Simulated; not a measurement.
# Y2MnNiO6: parallel and opposed starts, part 2 of 2

Does Y2MnNiO6 prefer parallel or opposed moments?

Plane-wave spin-polarised DFT; first run at PBEsol with U = 4 eV on Mn d and U = 6 eV on Ni d; each input names its own settings.

So far, largest site moment (μB): step 2 (start 1: ferro ++++) 2.86; step 3 (order 2, typed as antiferro +−−+) 2.80; step 4 (run 3 (antiferro q=(0,0,1/2) +−+−+−−+)) 2.83; step 5 (order 4, typed as antiferro q=(0,0,1/2) +−+−−+−+) 2.70.

### 6. Run 5 (antiferro q=(0,1/2,0) +−+−−+−+)

The shells start from the occupation matrices of the lowest run so far, in the hope that the orders share one orbital state.

This order needs a doubled cell of 40 atoms.

This run holds the same structure in another cell (b 5.600 → 11.200 Å, c 18.413 → 9.206 Å).

Contents of input.yaml:

```yaml
crystal:
  lattice:
    - [5.2799065752, 0.0, 0.0]
    - [0.0, 11.199636, 0.0]
    - [-5.226166174, 0.0, 7.5792624705]
  atoms:
    - { symbol: "Y", position: [0.229614, 0.464641, 0.248714] }
    - { symbol: "Y", position: [0.229614, 0.964641, 0.248714] }
    - { symbol: "Y", position: [0.770386, 0.214641, 0.251286] }
    - { symbol: "Y", position: [0.770386, 0.714641, 0.251286] }
    - { symbol: "Y", position: [0.770386, 0.035359, 0.751286] }
    - { symbol: "Y", position: [0.770386, 0.535359, 0.751286] }
    - { symbol: "Y", position: [0.229614, 0.285359, 0.748714] }
    - { symbol: "Y", position: [0.229614, 0.785359, 0.748714] }
    - { symbol: Mn, position: [0.5, 0.25, 0.5], spin: 4.5 }
    - { symbol: Mn, position: [0.5, 0.75, 0.5], spin: -4.5 }
    - { symbol: Mn, position: [0.5, 0.0, 0.0], spin: 4.5 }
    - { symbol: Mn, position: [0.5, 0.5, 0.0], spin: -4.5 }
    - { symbol: Ni, position: [0.0, 0.25, 0.0], spin: -2.0 }
    - { symbol: Ni, position: [0.0, 0.75, 0.0], spin: 2.0 }
    - { symbol: Ni, position: [0.0, 0.0, 0.5], spin: -2.0 }
    - { symbol: Ni, position: [0.0, 0.5, 0.5], spin: 2.0 }
[... 20 atom lines left out ...]
    - { symbol: O, position: [0.634308, 0.0186175, 0.24238] }
    - { symbol: O, position: [0.634308, 0.5186175, 0.24238] }
    - { symbol: O, position: [0.365692, 0.2686175, 0.25762] }
    - { symbol: O, position: [0.365692, 0.7686175, 0.25762] }
magnetization:
  spin_polarized: true
kpoints:
  mp_grid: { grid: [6, 2, 4] }
hamiltonian:
  xc: pbesol
  hubbard:
    occupation_matrices:
      a4_more:
        matrix:
          - [0.7, -0.1598, -0.0517, -0.0227, -0.0212]
          - [-0.1598, 0.9089, -0.0239, -0.0057, -0.0242]
          - [-0.0517, -0.0239, 0.9516, -0.0504, 0.0964]
          - [-0.0227, -0.0057, -0.0504, 0.9295, 0.1347]
          - [-0.0212, -0.0242, 0.0964, 0.1347, 0.7056]
      a4_less:
        matrix:
          - [0.274, 0.0741, 0.0212, 0.011, 0.0133]
          - [0.0741, 0.1484, 0.0078, 0.0016, 0.0106]
          - [0.0212, 0.0078, 0.1355, 0.0089, -0.0474]
          - [0.011, 0.0016, 0.0089, 0.141, -0.064]
          - [0.0133, 0.0106, -0.0474, -0.064, 0.2665]
      a5_more:
        matrix:
          - [0.7, -0.1598, 0.0517, -0.0227, 0.0212]
          - [-0.1598, 0.9089, 0.0239, -0.0057, 0.0242]
          - [0.0517, 0.0239, 0.9516, 0.0504, 0.0964]
          - [-0.0227, -0.0057, 0.0504, 0.9295, -0.1347]
          - [0.0212, 0.0242, 0.0964, -0.1347, 0.7056]
      a5_less:
        matrix:
          - [0.274, 0.0741, -0.0212, 0.011, -0.0133]
          - [0.0741, 0.1484, -0.0078, 0.0016, -0.0106]
          - [-0.0212, -0.0078, 0.1355, -0.0089, -0.0474]
          - [0.011, 0.0016, -0.0089, 0.141, 0.064]
          - [-0.0133, -0.0106, -0.0474, 0.064, 0.2665]
      a6_more:
        matrix:
          - [0.9909, 0.0062, 0.0021, -0.0011, -0.0012]
          - [0.0062, 0.9902, -0.0015, -0.0007, 0.0022]
          - [0.0021, -0.0015, 0.9938, 0.0021, -0.0036]
          - [-0.0011, -0.0007, 0.0021, 0.9924, 0.005]
          - [-0.0012, 0.0022, -0.0036, 0.005, 0.991]
      a6_less:
        matrix:
          - [0.3383, 0.3121, 0.079, -0.0478, -0.0247]
          - [0.3121, 0.8435, -0.0312, 0.0125, 0.0352]
          - [0.079, -0.0312, 0.9307, 0.0782, -0.1858]
          - [-0.0478, 0.0125, 0.0782, 0.8857, 0.2625]
          - [-0.0247, 0.0352, -0.1858, 0.2625, 0.3229]
      a7_more:
        matrix:
          - [0.9909, 0.0062, -0.0021, -0.0011, 0.0012]
          - [0.0062, 0.9902, 0.0015, -0.0007, -0.0022]
          - [-0.0021, 0.0015, 0.9938, -0.0021, -0.0036]
          - [-0.0011, -0.0007, -0.0021, 0.9924, -0.005]
          - [0.0012, -0.0022, -0.0036, -0.005, 0.991]
      a7_less:
        matrix:
          - [0.3383, 0.3121, -0.079, -0.0478, 0.0247]
          - [0.3121, 0.8435, 0.0312, 0.0125, -0.0352]
          - [-0.079, 0.0312, 0.9307, -0.0782, -0.1858]
          - [-0.0478, 0.0125, -0.0782, 0.8857, -0.2625]
          - [0.0247, -0.0352, -0.1858, -0.2625, 0.3229]
    sites:
      - { site: 8, l: d, u_eff: 4.0, starting_ns: [{ spin: up, occupation_matrix: a4_more }, { spin: down, occupation_matrix: a4_less }] }
      - { site: 9, l: d, u_eff: 4.0, starting_ns: [{ spin: up, occupation_matrix: a4_less }, { spin: down, occupation_matrix: a4_more }] }
      - { site: 10, l: d, u_eff: 4.0, starting_ns: [{ spin: up, occupation_matrix: a5_more }, { spin: down, occupation_matrix: a5_less }] }
      - { site: 11, l: d, u_eff: 4.0, starting_ns: [{ spin: up, occupation_matrix: a5_less }, { spin: down, occupation_matrix: a5_more }] }
      - { site: 12, l: d, u_eff: 6.0, starting_ns: [{ spin: up, occupation_matrix: a6_less }, { spin: down, occupation_matrix: a6_more }] }
      - { site: 13, l: d, u_eff: 6.0, starting_ns: [{ spin: up, occupation_matrix: a6_more }, { spin: down, occupation_matrix: a6_less }] }
      - { site: 14, l: d, u_eff: 6.0, starting_ns: [{ spin: up, occupation_matrix: a7_less }, { spin: down, occupation_matrix: a7_more }] }
      - { site: 15, l: d, u_eff: 6.0, starting_ns: [{ spin: up, occupation_matrix: a7_more }, { spin: down, occupation_matrix: a7_less }] }
    projectors: ortho-atomic
scf:
  occupations: { method: fermi_dirac, width: 0.05 }
  lower_state_search: "off"
checkpoint:
  write: ground.run
  compress: false
  write_wavefunctions: false
  write_every: 100000
```

Command:

```sh
$ dft run input.yaml --threads 32 --pin off --max-ram 92160MiB --backend cuda --events-out ev --progress --plain --runs-dir out --max-vram 78GiB
```

Wall time 6.7 s (1 × NVIDIA GB200 with 32 threads of Arm Neoverse V2, shared host); peak memory 2.2 GiB; 69 s of CPU time.

The run ends antiferromagnetic, with moments up to 2.74 μB, 9.08 meV an atom above the first run in free energy.

### 7. Ranking

Lowest of the starts tried; no proof of the ground state. Ranking, by row:

| typed order | final state | order kept | energy over the lowest (meV an atom) | energy (meV a magnetic atom) | largest moment (μB) | net moment (μB a cell) | atoms |
| --- | --- | --- | --- | --- | --- | --- | --- |
| ferro ++++ | ferromagnetic | yes | 0 | 0 | 2.86 | 10 | 20 |
| antiferro +--+ | antiferromagnetic | yes | 4.623 | 23.11 | 2.797 | 0 | 20 |
| antiferro q=(0,0,1/2) +-+-+--+ | antiferromagnetic | yes | 7.11 | 35.55 | 2.829 | 0 | 40 |
| antiferro q=(0,1/2,0) +-+--+-+ | antiferromagnetic | yes | 9.081 | 45.41 | 2.736 | 0 | 40 |
| antiferro q=(0,0,1/2) +-+--+-+ | antiferromagnetic | yes | 11.98 | 59.88 | 2.701 | 0 | 40 |

### 8. Check by the couplings

Couplings from a run on the lowest state (constrained moments), the nearest shells, then any above a tenth of the largest J:

| pair | distance (Å) | mean J (meV) | range within the shell (meV) |
| --- | --- | --- | --- |
| Mn–Ni | 3.79 | 5.86 | 0 |
| Mn–Ni | 3.85 | 6.54 | 0.72 |
| Mn–Mn | 5.28 | 0.171 | 0 |
| Ni–Ni | 5.28 | -0.217 | 0 |
| Mn–Mn | 5.39 | 0.0822 | 0 |
| Ni–Ni | 5.39 | -0.159 | 0 |
| Mn–Mn | 5.41 | 0.137 | 0 |
| Ni–Ni | 5.41 | -0.0931 | 0 |

With E = −Σ J e·e over ordered pairs, summed pair by pair out to 8.60 Å, the orders cost (meV a magnetic atom):

| typed order | self-consistent | from the couplings |
| --- | --- | --- |
| ferro ++++ | 0.0 | 0.0 |
| antiferro +--+ | 23.1 | 23.2 |
| antiferro q=(0,0,1/2) +-+-+--+ | 35.6 | 37.3 |
| antiferro q=(0,1/2,0) +-+--+-+ | 45.4 | 47.9 |
| antiferro q=(0,0,1/2) +-+--+-+ | 59.9 | 63.5 |

### 9. Results

```yaml
lowest_state_found: ferromagnetic (typed ferro ++++)
largest_site_moment_in_that_state: 2.86 μB
net_moment_a_cell_in_that_state: 10 μB
next_state: antiferromagnetic, 23.1 meV a magnetic atom higher
```

Of the runs that finished, the ferromagnetic state from the start «ferro ++++» lies lowest, with moments up to 2.86 μB, 23 meV a magnetic atom below the next, an antiferromagnetic state. The moments on Mn and Ni change by no more than 6 % between the orders, so they keep their size. The couplings rank the orders as the self-consistent runs do; the largest miss is 3.59 meV, on an order at 59.9 meV.

What this leaves open: Only 5 distinct collinear end states were compared; further patterns, canted and longer-period orders are not in the ranking. The cell is a computed entry of a database, at its computed volume; whether it is the phase that this substance takes at low temperature was not checked, so the results belong to this structure alone.

[Logs and program files are shortened in this print: banners, set-up blocks, solver, clock and traceback lines can be left out without a mark of their own.]

[Logs are printed without paths, hosts, clocks, repeated set-up lines and the standing remarks that a program may print on its own settings, such as how far it seeks lower states.]

[Hosts, paths, dates, database ids (printed as entryN), source tags and the programs' standing remarks are cut or masked in the printed files.]

[Where a cell is said to come from a database of computed structures, the database is the Materials Project.]
